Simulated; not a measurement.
**C_N in AlN (P6_3mc), charge 0**

Aim: the structure, spin and electronic states of C_N in AlN (P6_3mc) with charge 0. The model is a cell of 128 host atoms with 1 N taken out and 1 C put in.

Main program and level: unnamed code; plane-wave PAW DFT, PBEsol; relaxation of all atoms of a supercell; PAW set soft_1.

## (1) The starting structure

The cell holds 128 atoms: 64 Al, 63 N and 1 C. Its edges and angles: a = 14.686 Å, b = 14.686 Å, c = 11.753 Å, α = 125.1°, β = 125.1°, γ = 94.5°. It derives from AlN (space group P6_3mc). Nearest the centre at fractional (0.554, 0.637, 0.750): C121 at 0.00 Å, Al102 at 1.89 Å, Al55 at 1.89 Å, Al117 at 1.89 Å, Al51 at 1.90 Å, N112 at 3.07 Å, N125 at 3.07 Å, N32 at 3.07 Å.

The host's dielectric constants go in as inputs: (4.49, 4.49, 4.72) for the electrons alone, (8.15, 8.15, 9.65) with the ions, computed on the host (DFPT, PBEsol, on the r2SCAN cell), and a cell off the functional's own equilibrium shifts the ionic part.

The cell's shortest repeat is 11.8 Å.

The run is spin-polarised, with the moment locked to 1 μB.

## (2) Relaxation, PBEsol

Random displacements of about 0.04 Å break the site symmetry at the start, so that the relaxation can reach a distorted minimum if there is one. Forces are taken at one point at (¼, ¼, ¼). The electron count is odd, so at least one spin is unpaired; this run locks the moment at 1 μB.

q0_M1.relax/input.yaml

```yaml
crystal:
  lattice:
    - [-4.670411, 2.69646299, 4.98367666]
    - [4.670411, -2.69646299, 4.98367666]
    - [1.55680363, 2.69646305, -4.98367666]
  atoms:
    - { symbol: Al, position: [0.416184, 0.08285, 0.0] }
    - { symbol: Al, position: [0.416184, 0.58285, 0.5] }
    - { symbol: Al, position: [0.916184, 0.08285, 0.5] }
    - { symbol: Al, position: [0.916184, 0.58285, 0.0] }
    - { symbol: Al, position: [0.33285, 0.166184, 0.5] }
    - { symbol: Al, position: [0.33285, 0.666184, 0.0] }
    - { symbol: Al, position: [0.83285, 0.166184, 0.0] }
    - { symbol: Al, position: [0.83285, 0.666184, 0.5] }
    - { symbol: "N", position: [0.10715, 0.273816, 0.5] }
    - { symbol: "N", position: [0.10715, 0.773816, 0.0] }
    - { symbol: "N", position: [0.60715, 0.273816, 0.0] }
    - { symbol: "N", position: [0.60715, 0.773816, 0.5] }
    - { symbol: "N", position: [0.023816, 0.35715, 0.0] }
    - { symbol: "N", position: [0.023816, 0.85715, 0.5] }
    - { symbol: "N", position: [0.523816, 0.35715, 0.5] }
    - { symbol: "N", position: [0.523816, 0.85715, 0.0] }
  supercell: [2, 2, 2]
  defects: [{ substitution: { at: 120, symbol: C } }]
basis:
  ecutwfc: 420
  xc_grid: 2
hamiltonian:
  xc: pbesol
  pseudopotentials: { kind: paw, paw: { folder: soft_1 }, xc_functional: pbe }
kpoints:
  mp_grid: { grid: [1, 1, 1], shift: [0.25, 0.25, 0.25] }
magnetization:
  spin_polarized: true
  initial_magnetization: 1
  spin_locking: { lock_magnetization: hard }
scf:
  occupations: { method: fixed }
  max_iter: 100
output:
  forces: true
  charged_corrections:
    epsilon: [4.49, 4.49, 4.72]
    static_epsilon: [8.15, 8.15, 9.65]
    defect_position: [0.553575, 0.636908, 0.75]
relax:
  f_tol: 0.015
  max_steps: 60
  random_displacement: { amplitude: 0.04, seed: 466 }
checkpoint:
  write: "../q0_M1.relax.run"
  compress: false
  write_wavefunctions: true
  write_every: 100000
```

The run is started by

```bash
dft run input.yaml --threads 8 --pin off --max-ram 18841MiB --backend cpu --events-out ev --progress --plain --runs-dir out
```

Numbers of over 12 decimals in the logs are rounded to 6 here.

Log:

```text
[... repeated set-up lines and file paths are left out, and long positions are rounded to six places ...]
Engine: dft, aarch64-unknown-linux-gnu
Pseudopotentials: kind: paw
Pseudopotential: Al, paw, valence charge 3, recommended cutoff 420 eV (normal), soft_1/Al.paw
Pseudopotential: N, paw, valence charge 5, recommended cutoff 420 eV (normal), soft_1/N.paw
Pseudopotential: C, paw, valence charge 4, recommended cutoff 420 eV (normal), soft_1/C.paw
Functional definition: PBEsol
  exchange = pbesol_x
  correlation = pbesol_c
Crystal: 128 atoms, lattice volume = 1338.931 Å³
Basis set: ecut = 420 eV, 26161 PW (Γ), exchange–correlation on 200×200×160 points (8 copies of the dense FFT grid, shifted against one another)
Bands: 384, of which v1, the nominal top of the filled ones, is band 256 counted from 1 (255 counted from 0)
Symmetry: 1 space group operations
k-points: 1
Non-local potential: Al, projectors of the file, l = 0: 2, l = 1: 2, l = 2: 1
Non-local potential: N, projectors of the file, l = 0: 2, l = 1: 2, l = 2: 1
Non-local potential: C, projectors of the file, l = 0: 2, l = 1: 2, l = 2: 1
PAW form: soft (Blöchl's): semilocal exchange-correlation on the pseudo side does not see the compensation charge
PAW frozen core: Al, regenerated for the run's functional, and the local potential with it (the file was generated under x = pbe(κ = 0.804, μ = 0.219515), c = pbe(β = 0.066725))
PAW frozen core: N, regenerated for the run's functional, and the local potential with it (the file was generated under x = pbe(κ = 0.804, μ = 0.219515), c = pbe(β = 0.066725))
PAW frozen core: C, regenerated for the run's functional, and the local potential with it (the file was generated under x = pbe(κ = 0.804, μ = 0.219515), c = pbe(β = 0.066725))
PAW one-centre angular grid: Al, 110 points (default); XC on 64 Gauss nodes
PAW one-centre angular grid: N, 110 points (default); XC on 64 Gauss nodes
PAW one-centre angular grid: C, 110 points (default); XC on 64 Gauss nodes
Initial density: superposition of atomic densities (chi_scale 0.1, normalization cell, long waves kept (reshape's long-wave potential 0.24 eV rms))
Starting moments: Σ|m| = 1 μB on 128 of 128 sites
Initial wavefunctions: pseudopotential atomic-orbital guess
Functional: x = pbesol(κ = 0.804, μ = 0.123457), c = pbesol(β = 0.046)
SCF iter   1: F=—  HF=-57931.811355 eV  |F-HF|=—  |Δ(HF+E_count)|=         —  Δρ=6.56e-2 (↑6.56e-2 ↓6.49e-2)  dr2=2.89e2  dr2_m=3.72e-2  M=1.000 μB ∫|m|=1.005 μB  β_m=0.30  ethr=3.10e-3  ⟨swp⟩=4.0  Hψ=2396  notcnv=0  defer=252
preconditioner: auto → Resta (q_TF=auto, 2.324 Å⁻¹)  ε∞=3.6  [insulator: Δε(μ)=0.024 eV  Ē_g=14.128 eV  n_scr=288 (ndim 8)  ℏωp=22.9 eV  f_vac=0.000  ε∞_Penn≈3.6]
spin=Collinear: Resta preconditioning applied to the charge; magnetization (m = ρ↑ − ρ↓) channel mixes plain (no charge-response kernel on spin).
SCF iter   2: F=—  HF=-57864.016883 eV  |F-HF|=—  |Δ(HF+E_count)|=    6.78e1  Δρ=3.21e-2 (↑3.21e-2 ↓3.17e-2)  dr2=7.08e1  dr2_m=1.33e-2  M=1.000 μB ∫|m|=1.016 μB  β_m=0.43  ethr=3.10e-3  ⟨swp⟩=2.5  Hψ=1305  notcnv=0  defer=252
SCF iter   3: F=—  HF=-57843.922885 eV  |F-HF|=—  |Δ(HF+E_count)|=    2.01e1  Δρ=1.49e-2 (↑1.33e-2 ↓1.49e-2)  dr2=6.63e0  dr2_m=1.43e-1  M=1.000 μB ∫|m|=1.111 μB  β_m=0.62  ethr=3.10e-3  ⟨swp⟩=3.0  Hψ=1045  notcnv=0  defer=251
SCF iter   4: F=—  HF=-57842.809564 eV  |F-HF|=—  |Δ(HF+E_count)|=    1.11e0  Δρ=7.07e-3 (↑5.88e-3 ↓7.07e-3)  dr2=2.39e0  dr2_m=2.73e-2  M=1.000 μB ∫|m|=1.061 μB  β_m=0.65  ethr=1.30e-3  ⟨swp⟩=2.0  Hψ=1182  notcnv=0  defer=251
SCF iter   5: F=—  HF=-57842.562920 eV  |F-HF|=—  |Δ(HF+E_count)|=   2.47e-1  Δρ=2.16e-3 (↑1.20e-3 ↓2.16e-3)  dr2=1.47e-1  dr2_m=8.69e-3  M=1.000 μB ∫|m|=1.092 μB  β_m=0.60  ethr=4.68e-4  ⟨swp⟩=2.0  Hψ=1047  notcnv=0  defer=250
SCF iter   6: F=—  HF=-57842.549609 eV  |F-HF|=—  |Δ(HF+E_count)|=   1.33e-2  Δρ=7.11e-4 (↑5.53e-4 ↓7.11e-4)  dr2=1.16e-2  dr2_m=1.47e-3  M=1.000 μB ∫|m|=1.087 μB  β_m=0.68  ethr=2.88e-5  ⟨swp⟩=3.0  Hψ=1117  notcnv=0  defer=253
SCF iter   7: F=—  HF=-57842.554617 eV  |F-HF|=—  |Δ(HF+E_count)|=   5.01e-3  Δρ=3.02e-4 (↑2.20e-4 ↓3.02e-4)  dr2=2.82e-3  dr2_m=2.35e-4  M=1.000 μB ∫|m|=1.089 μB  β_m=0.73  ethr=2.26e-6  ⟨swp⟩=2.0  Hψ=913  notcnv=0  defer=253
SCF iter   8: F=—  HF=-57842.555525 eV  |F-HF|=—  |Δ(HF+E_count)|=   9.07e-4  Δρ=1.80e-4 (↑9.21e-5 ↓1.80e-4)  dr2=1.04e-3  dr2_m=6.04e-5  M=1.000 μB ∫|m|=1.089 μB  β_m=0.63  ethr=5.51e-7  ⟨swp⟩=2.0  Hψ=1076  notcnv=0  defer=253
SCF iter   9: F=—  HF=-57842.555396 eV  |F-HF|=—  |Δ(HF+E_count)|=   1.29e-4  Δρ=4.56e-5 (↑2.86e-5 ↓4.56e-5)  dr2=7.15e-5  dr2_m=4.70e-6  M=1.000 μB ∫|m|=1.089 μB  β_m=0.82  ethr=2.03e-7  ⟨swp⟩=2.0  Hψ=839  notcnv=0  defer=253
SCF iter  10: F=—  HF=-57842.555394 eV  |F-HF|=—  |Δ(HF+E_count)|=   1.96e-6  Δρ=1.50e-5 (↑1.18e-5 ↓1.50e-5)  dr2=8.74e-6  dr2_m=3.47e-7  M=1.000 μB ∫|m|=1.089 μB  β_m=0.74  ethr=1.40e-8  ⟨swp⟩=2.0  Hψ=949  notcnv=0  defer=253
SCF iter  11: F=—  HF=-57842.555392 eV  |F-HF|=—  |Δ(HF+E_count)|=   1.41e-6  Δρ=6.22e-6 (↑3.47e-6 ↓6.22e-6)  dr2=1.18e-6  dr2_m=1.05e-7  M=1.000 μB ∫|m|=1.089 μB  β_m=0.73  ethr=1.10e-9  ⟨swp⟩=3.0  Hψ=1714  notcnv=0
SCF iter  12: F=-57842.555392 eV  HF=-57842.555392 eV  |F-HF|=5.30e-8  |Δ(HF+E_count)|=   9.62e-8  Δρ=2.28e-6 (↑1.21e-6 ↓2.28e-6)  dr2=1.12e-7  dr2_m=1.69e-8  M=1.000 μB ∫|m|=1.089 μB  ethr=2.31e-10  ⟨swp⟩=3.0  Hψ=1480  notcnv=0
SCF 1 converged in 12 iterations: F = -57842.555392 eV  dr2 = 1.12e-7
  greatest PAW one-centre occupation: 0.791 electrons in one spin orbital (limit 2), on the N atom at site 111 (counted from 0), in its partial waves of l = 0
relax step   1: F+E_penalty+E_count = -57842.55539211 eV  Δ(F+E_penalty+E_count) = +0.000e0 eV  max|allowed force component| = 2.173e0 eV/Å  Δτ_max = 0.0000 Å  (12 SCF iters, dr2 threshold 5.63e-6 eV, accepted)
[... the SCF cycles and remarks between the steps are left out from here to the last step ...]
relax step   2: F+E_penalty+E_count = -57844.24803963 eV  Δ(F+E_penalty+E_count) = -1.693e0 eV  max|allowed force component| = 1.285e0 eV/Å  Δτ_max = 0.0591 Å  (6 SCF iters, dr2 threshold 1.00e-4 eV, accepted)
relax step   3: F+E_penalty+E_count = -57844.82876517 eV  Δ(F+E_penalty+E_count) = -5.807e-1 eV  max|allowed force component| = 1.759e0 eV/Å  Δτ_max = 0.2000 Å  (7 SCF iters, dr2 threshold 1.00e-4 eV, accepted)
relax step   4: F+E_penalty+E_count = -57845.04764790 eV  Δ(F+E_penalty+E_count) = -2.189e-1 eV  max|allowed force component| = 6.298e-1 eV/Å  Δτ_max = 0.1758 Å  (7 SCF iters, dr2 threshold 1.00e-4 eV, accepted)
relax step   5: F+E_penalty+E_count = -57845.06538072 eV  Δ(F+E_penalty+E_count) = -1.773e-2 eV  max|allowed force component| = 3.276e-2 eV/Å  Δτ_max = 0.0346 Å  (5 SCF iters, dr2 threshold 5.09e-5 eV, accepted)
relax step   6: F+E_penalty+E_count = -57845.06538182 eV  Δ(F+E_penalty+E_count) = -1.098e-6 eV  max|allowed force component| = 3.284e-2 eV/Å  Δτ_max = 0.0000 Å  (5 SCF iters, accepted)
relax step   7: F+E_penalty+E_count = -57845.06599487 eV  Δ(F+E_penalty+E_count) = -6.130e-4 eV  max|allowed force component| = 2.698e-2 eV/Å  Δτ_max = 0.0026 Å  (7 SCF iters, accepted)
relax step   8: F+E_penalty+E_count = -57845.06466344 eV  Δ(F+E_penalty+E_count) = +1.331e-3 eV  max|allowed force component| = 1.139e-1 eV/Å  Δτ_max = 0.0282 Å  (8 SCF iters, dr2 threshold 4.91e-7 eV, rejected (line search))
relax step   9: F+E_penalty+E_count = -57845.06675886 eV  Δ(F+E_penalty+E_count) = -7.640e-4 eV  max|allowed force component| = 3.050e-2 eV/Å  Δτ_max = 0.0140 Å  (8 SCF iters, accepted)
relax step  10: F+E_penalty+E_count = -57845.06250872 eV  Δ(F+E_penalty+E_count) = +4.250e-3 eV  max|allowed force component| = 1.623e-1 eV/Å  Δτ_max = 0.0188 Å  (7 SCF iters, dr2 threshold 6.28e-7 eV, rejected (line search))
SCF iter   1: F=—  HF=-57845.068029 eV  |F-HF|=—  |Δ(HF+E_count)|=         —  Δρ=5.83e-4 (↑3.03e-4 ↓5.83e-4)  dr2=8.18e-3  dr2_m=8.13e-4  M=1.000 μB ∫|m|=1.091 μB  β_m=0.30  ethr=1.86e-5  ⟨swp⟩=4.5  Hψ=1422  notcnv=0  defer=250
SCF iter   2: F=—  HF=-57845.067125 eV  |F-HF|=—  |Δ(HF+E_count)|=   9.04e-4  Δρ=4.03e-4 (↑2.13e-4 ↓4.03e-4)  dr2=3.68e-3  dr2_m=4.25e-4  M=1.000 μB ∫|m|=1.091 μB  β_m=0.60  ethr=1.60e-6  ⟨swp⟩=2.0  Hψ=980  notcnv=0  defer=246
SCF iter   3: F=—  HF=-57845.066571 eV  |F-HF|=—  |Δ(HF+E_count)|=   5.53e-4  Δρ=1.32e-4 (↑5.48e-5 ↓1.32e-4)  dr2=3.48e-4  dr2_m=4.77e-5  M=1.000 μB ∫|m|=1.091 μB  β_m=0.58  ethr=7.20e-7  ⟨swp⟩=2.0  Hψ=910  notcnv=0  defer=244
SCF iter   4: F=—  HF=-57845.066545 eV  |F-HF|=—  |Δ(HF+E_count)|=   2.62e-5  Δρ=3.67e-5 (↑1.96e-5 ↓3.67e-5)  dr2=2.02e-5  dr2_m=5.63e-6  M=1.000 μB ∫|m|=1.091 μB  β_m=0.79  ethr=6.82e-8  ⟨swp⟩=2.0  Hψ=1011  notcnv=0  defer=244
SCF iter   5: F=—  HF=-57845.066899 eV  |F-HF|=—  |Δ(HF+E_count)|=   3.54e-4  Δρ=1.15e-5 (↑7.59e-6 ↓1.15e-5)  dr2=4.12e-6  dr2_m=3.15e-7  M=1.000 μB ∫|m|=1.091 μB  β_m=0.77  ethr=3.95e-9  ⟨swp⟩=3.0  Hψ=1225  notcnv=0  defer=244
SCF iter   6: F=—  HF=-57845.066898 eV  |F-HF|=—  |Δ(HF+E_count)|=   4.87e-7  Δρ=3.96e-6 (↑3.23e-6 ↓3.96e-6)  dr2=5.88e-7  dr2_m=2.88e-8  M=1.000 μB ∫|m|=1.091 μB  β_m=0.77  ethr=8.06e-10  ⟨swp⟩=2.0  Hψ=1025  notcnv=0  defer=244
iter 7 did not close the SCF: its close was put off for a magnetic moment that had not settled (scf_convergence_deferred on its scf_iter line)
SCF iter   7: F=-57845.066898 eV  HF=-57845.066898 eV  |F-HF|=6.93e-9  |Δ(HF+E_count)|=   1.01e-7  Δρ=6.41e-7 (↑6.09e-7 ↓6.41e-7)  dr2=1.89e-8  dr2_m=8.41e-10  M=1.000 μB ∫|m|=1.091 μB  β_m=0.85  ethr=1.96e-11  ⟨swp⟩=3.0  Hψ=1796  notcnv=0
SCF iter   8: F=-57845.066898 eV  HF=-57845.066898 eV  |F-HF|=5.81e-9  |Δ(HF+E_count)|=  4.58e-10  Δρ=4.22e-7 (↑3.35e-7 ↓4.22e-7)  dr2=7.31e-9  dr2_m=1.63e-10  M=1.000 μB ∫|m|=1.091 μB  ethr=3.71e-12  ⟨swp⟩=1.0  Hψ=1809  notcnv=0
SCF 11 converged in 8 iterations: F = -57845.066898 eV  dr2 = 7.31e-9
relax step  11: F+E_penalty+E_count = -57845.06689830 eV  Δ(F+E_penalty+E_count) = -1.394e-4 eV  max|allowed force component| = 6.639e-3 eV/Å  Δτ_max = 0.0045 Å  (8 SCF iters, accepted)
NSCF: frozen V_eff on 1 k-points
the band table was solved once a step of the walk had ended and its energy, with any forces and stress, was formed, with the checks that follow a solve (3885 applications of the Hamiltonian). They found nothing against the state; [...]
SCF converged after 8 iterations
Stability checked in part: among states of this total moment the steps that led to this state did not find it unstable. No probe was made; neither looks for a lower state of another moment (fixed_total_moment; see scf.lower_state_search)
Magnetization: 1.0000 μB (256.0000 up, 255.0000 down)
Absolute magnetization: 1.0933 μB (∫|ρ↑−ρ↓|, with the PAW one-centre terms)
Spin contamination: 0.0023 ħ² per cell (⟨S²⟩ above its minimum at these occupations)
Per-site moments (μB) at R_I (Å): [(-1.2125867528187852e-5, 0.780317), (-0.000110295, 0.780274), (9.291705482577194e-6, 0.779944), [... 125 left out ...]
Free energy (F): -57845.066898 eV
Harris-Foulkes:  -57845.066898 eV  (|F-HF|=5.81e-9)
Internal energy: -57845.066898 eV  (E = F + TS)
E sigma→0 (E₀):  -57845.066898 eV
Fermi energy:    7.357382 (↑ 7.195100, ↓ 7.357382) eV
--- Per-component energies (eV) ---
  E_band       = 913.201890
  E_kinetic    = 9940.956169
  E_local      = -13310.909427  (includes V_loc(G=0)·N_el)
  E_nonlocal   = 2861.632722
  E_hartree    = 4875.959411
  E_xc         = -6259.523072
  E_vxc        = -6799.178598  (∫ρ·V_xc dr)
  E_paw        = -37116.507095  (= ΣΔE_a)
  E_vpaw       = -1531.270385  (= ΣTr[D̂ρ^β])
  E_aug_tail   = 0.052914  (compensation charges beyond the density's cutoff)
  E_ewald      = -18839.744745
  E_core_change = 3.016226  (= ΣΔE_core)
  E_smearing   = -0.000000  (= −TS)
  E_closure    = -0.000000  (closes the sum)
  Σ components = -57845.066898   (vs F -57845.066898, Δ=0.00e0)
--- Forces (eV/Å), atoms counted from 1 ---
  atom   1  Al     0.00047285     0.00085282    -0.00037130
  atom   2  Al     0.00160525     0.00247429    -0.00091637
  [... 29 atoms left out ...]
  atom  32  N      0.00070298    -0.00027548    -0.00335437
  [... 18 atoms left out ...]
  atom  51  Al    -0.00188993    -0.00564835    -0.00123615
  [... 3 atoms left out ...]
  atom  55  Al     0.00261315     0.00124378    -0.00335391
  [... 46 atoms left out ...]
  atom 102  Al     0.00214352     0.00008223     0.00663951
  [... 6 atoms left out ...]
  atom 109  N     -0.00053141     0.00295826     0.00107912
  [... 2 atoms left out ...]
  atom 112  N      0.00015129     0.00057421    -0.00106853
  [... 4 atoms left out ...]
  atom 117  Al     0.00161994     0.00092525     0.00214605
  [... 3 atoms left out ...]
  atom 121  C     -0.00437181    -0.00173635    -0.00068457
  [... 3 atoms left out ...]
  atom 125  N     -0.00033176    -0.00033492    -0.00122322
  [... 1 atom left out ...]
  atom 127  N     -0.00174150     0.00148503     0.00203186
  [... 1 atom left out ...]
  max |Σ_I F_I| component: 6.50e-6 eV/Å
--- Band table (eV) ---
  k-point 0 ↑: bands = ["-7.8774", "-7.8545", "-7.5043", "-7.4862", [... 376 left out ...] "16.9674", "17.0125", "17.0299", "17.0591"]
  k-point 0 ↓: bands = ["-7.8751", "-7.8444", "-7.4993", "-7.4808", [... 376 left out ...] "16.9861", "17.0155", "17.0399", "17.0725"]
--- Relaxed structure (11 steps of the walk, 9 accepted, 0 SCFs on fresh bases) ---
  F+E_penalty+E_count = -57845.06689830 eV   max|allowed force component| = 6.639e-3 eV/Å
  atoms:
    - { symbol: Al, position: [0.208343, 0.041546, 5.1329392408256145e-6] }
    - { symbol: Al, position: [0.208615, 0.291568, 0.249449] }
    [... 29 atoms left out ...]
    - { symbol: N, position: [0.263536, 0.429595, 0.501176] }
    [... 18 atoms left out ...]
    - { symbol: Al, position: [0.458850, 0.541348, 0.754238] }
    [... 3 atoms left out ...]
    - { symbol: Al, position: [0.411178, 0.580677, 0.490452] }
    [... 46 atoms left out ...]
    - { symbol: Al, position: [0.668080, 0.838245, 0.009193] }
    [... 6 atoms left out ...]
    - { symbol: N, position: [0.513074, 0.680113, 0.002920] }
    [... 2 atoms left out ...]
    - { symbol: N, position: [0.762344, 0.929198, 0.001486] }
    [... 4 atoms left out ...]
    - { symbol: Al, position: [0.668634, 0.578710, 0.748733] }
    [... 3 atoms left out ...]
    - { symbol: C, position: [0.556702, 0.640121, 0.747943] }
    [... 3 atoms left out ...]
    - { symbol: N, position: [0.510997, 0.678555, 0.496393] }
    [... 1 atom left out ...]
    - { symbol: N, position: [0.763044, 0.677886, 0.749818] }
    [... 1 atom left out ...]
```

Run time: 4.4 min. Hardware: 8 threads of Arm Neoverse V2, shared host; peak memory 5.5 GiB.

The steps of the relaxation:

| step | energy less that of the first step (eV) | largest force component (eV/Å) |
| --- | --- | --- |
| 1 | 0.0000 | 2.1730 |
| 2 | -1.6926 | 1.2850 |
| 3 | -2.2734 | 1.7589 |
| 4 | -2.4923 | 0.6298 |
| 5 | -2.5100 | 0.0328 |
| 6 | -2.5100 | 0.0328 |
| 7 | -2.5106 | 0.0270 |
| 8 | -2.5093 | 0.1139 |
| 9 | -2.5114 | 0.0305 |
| 10 | -2.5071 | 0.1623 |
| 11 | -2.5115 | 0.0066 |

Relaxation steps 8, 10 were tried and not accepted.

The atoms that moved most (Å, from the sites as typed, ahead of the random displacement, the mean shift of all atoms taken out):

| atom | dx | dy | dz | length |
| --- | --- | --- | --- | --- |
| C121 | -0.004 | -0.014 | 0.082 | 0.083 |
| Al102 | 0.063 | 0.029 | -0.026 | 0.074 |
| Al55 | -0.002 | -0.069 | 0.017 | 0.071 |
| Al117 | -0.064 | 0.027 | -0.011 | 0.070 |
| Al51 | 0.007 | 0.025 | -0.038 | 0.046 |
| N106 | 0.044 | -0.001 | -0.006 | 0.045 |
| N90 | -0.042 | -0.001 | -0.004 | 0.042 |
| N12 | -0.015 | -0.037 | 0.003 | 0.040 |

The largest force component ends at 0.0066 eV/Å, within the tolerance of 0.015 eV/Å. The energy fell by 2.51 eV, counted from the randomly displaced start.

Neighbours of C121 at the end:

| atom | distance (Å) |
| --- | --- |
| Al55 | 1.925 |
| Al117 | 1.934 |
| Al102 | 1.937 |
| Al51 | 2.023 |
| Al114 | 2.961 |
| N112 | 3.014 |
| N127 | 3.023 |
| N125 | 3.034 |

## (3) A series in pseudopotential files

q0_M1.fdefault/input.yaml

```yaml
crystal:
  checkpoint: "../q0_M1.relax.run"
  host: checkpoint
basis:
  ecutwfc: 420
  xc_grid: 2
hamiltonian:
  xc: pbesol
  pseudopotentials: { kind: paw, paw: { folder: soft_1 }, xc_functional: pbe }
kpoints:
  mp_grid: { grid: [1, 1, 1], shift: [0.25, 0.25, 0.25] }
magnetization:
  spin_polarized: true
  initial_magnetization: 1
  spin_locking: { lock_magnetization: hard }
scf:
  occupations: { method: fixed }
  max_iter: 100
output:
  forces: true
  charged_corrections:
    epsilon: [4.49, 4.49, 4.72]
    static_epsilon: [8.15, 8.15, 9.65]
    defect_position: [0.553575, 0.636908, 0.75]
  eigenvalues: true
checkpoint:
  write: "../q0_M1.fdefault.run"
  compress: false
  write_wavefunctions: false
  write_every: 100000
```

Single points on the same structure, on Arm Neoverse V2, shared host:

| setting | threads | largest force (eV/Å) | SCF cycles | time | peak memory (GiB) |
| --- | --- | --- | --- | --- | --- |
| kind paw ecutwfc 420 | 8 | 0.007 | 12 | 49 s | 5.2 |
| kind paw source dft ecutwfc 950 | 8 | 0.009 | 12 | 5.2 min | 14 |
| kind nc ecutwfc 1200 | 8 | 0.031 | 13 | 3.9 min | 13 |

## (4) Summary of results

```
charge                                                                 : 0
total moment                                                           : 1.00 μB, locked in the input
energy gained in the first finished relaxation of this state as set up : 2.51 eV, from the randomly displaced start
largest displacement from the ideal sites                              : 0.08 Å
neighbours of C121                                                     : Al 1.93, Al 1.93, Al 1.94, Al 2.02, Al 2.96, N 3.01, N 3.02, N 3.03 Å
move of C121 off its site                                              : 0.08 Å
```

What this shows: At charge 0 the cell relaxes by 2.51 eV from its start (a figure that depends in part on that start) in its first finished relaxation; after the last one (PBEsol) atoms stand up to 0.08 Å from the ideal sites. The energy fell by 2.512 eV from the randomly displaced start; against the sites as typed, C121 ends farthest off, by 0.08 Å, once the mean shift is taken out. The character of the states at the filling edge was not obtained, because no run with that analysis finished for this charge. What this leaves open: one k-point off the zone centre stands for the whole zone; PBEsol makes the gap too small and tends to spread out bound carriers.

[Logs are printed without paths, hosts, clocks, repeated set-up lines and the standing remarks that a program may print on its own settings, such as how far it seeks lower states.]

[Hosts, paths, dates, database ids (printed as entryN), source tags and the programs' standing remarks are cut or masked in the printed files.]

[A defect's name tells the site on which it was built; relaxed atoms can leave that site.]

[For some hosts the program warned that the k-mesh of the response run may be too coarse for force constants and the static dielectric constant; such warnings are not shown here.]
